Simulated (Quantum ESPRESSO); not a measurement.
Computed results, one entry a study.

**E(M) of NaVF3**

The structure is cubic, space group Pm-3m (No. 221). Conventional cell: a = 4.168 Å, b = 4.168 Å, c = 4.168 Å, α = 90.00°, β = 90.00°, γ = 90.00°. Nearest to Na lie 12 F at 2.95 Å. Nearest to V lie 6 F at 2.08 Å. F has 2 V at 2.08 Å nearest. Farther neighbours and most contacts between anions are not listed.

```
Na V F
1.0
     4.16784    0.00000    0.00000
     0.00000    4.16784    0.00000
     0.00000    0.00000    4.16784
Na V F
1 1 3
Direct
  0.00000 0.00000 0.00000
  0.50000 0.50000 0.50000
  0.00000 0.50000 0.50000
  0.50000 0.00000 0.50000
  0.50000 0.50000 0.00000
```

- method: PBE with U = 3.2 eV on V d (ortho-atomic projectors); plane waves with GBRV 1.5 PBE potentials, no spin-orbit coupling (and 1 further level or step)
- program: Quantum ESPRESSO 7.5
- settings of one run: GBRV 1.5 PBE, cutoff 544.23 eV, 6×6×6 k-mesh, 32 bands, fermi-dirac occupations, smearing width 0.136 eV, collinear spin, SCF threshold 1.00e-8, Hubbard form dudarev, Hubbard projectors ortho-atomic, starting moments 0 2 0 0 0 μB
- cost: 8 runs, 2.4 min in all on 2 MPI ranks of Arm Neoverse V2, shared host (the runs of this entry)
- notes: The run is spin-polarised, with a total moment of 3.00 μB a cell (absolute 3.05). The cell holds one seeded atom, so opposed orders, which may lie lower, cannot form in it.
- moment of the free run: 3.00 μB a cell
- energy at zero total moment: 3498 meV a cell over the lowest

At zero total moment the site moments vanish, so the 3498 meV a cell is the energy of forming them, the change of the Hubbard energy included. The points show one minimum alone.

[Logs and program files are shortened in this print: banners, set-up blocks, solver, clock and traceback lines can be left out without a mark of their own.]

[Logs are printed without paths, hosts, clocks, repeated set-up lines and the standing remarks that a program may print on its own settings, such as how far it seeks lower states.]

[Hosts, paths, dates, database ids (printed as entryN), source tags and the programs' standing remarks are cut or masked in the printed files.]

[Where a cell is said to come from a database of computed structures, the database is the Materials Project.]
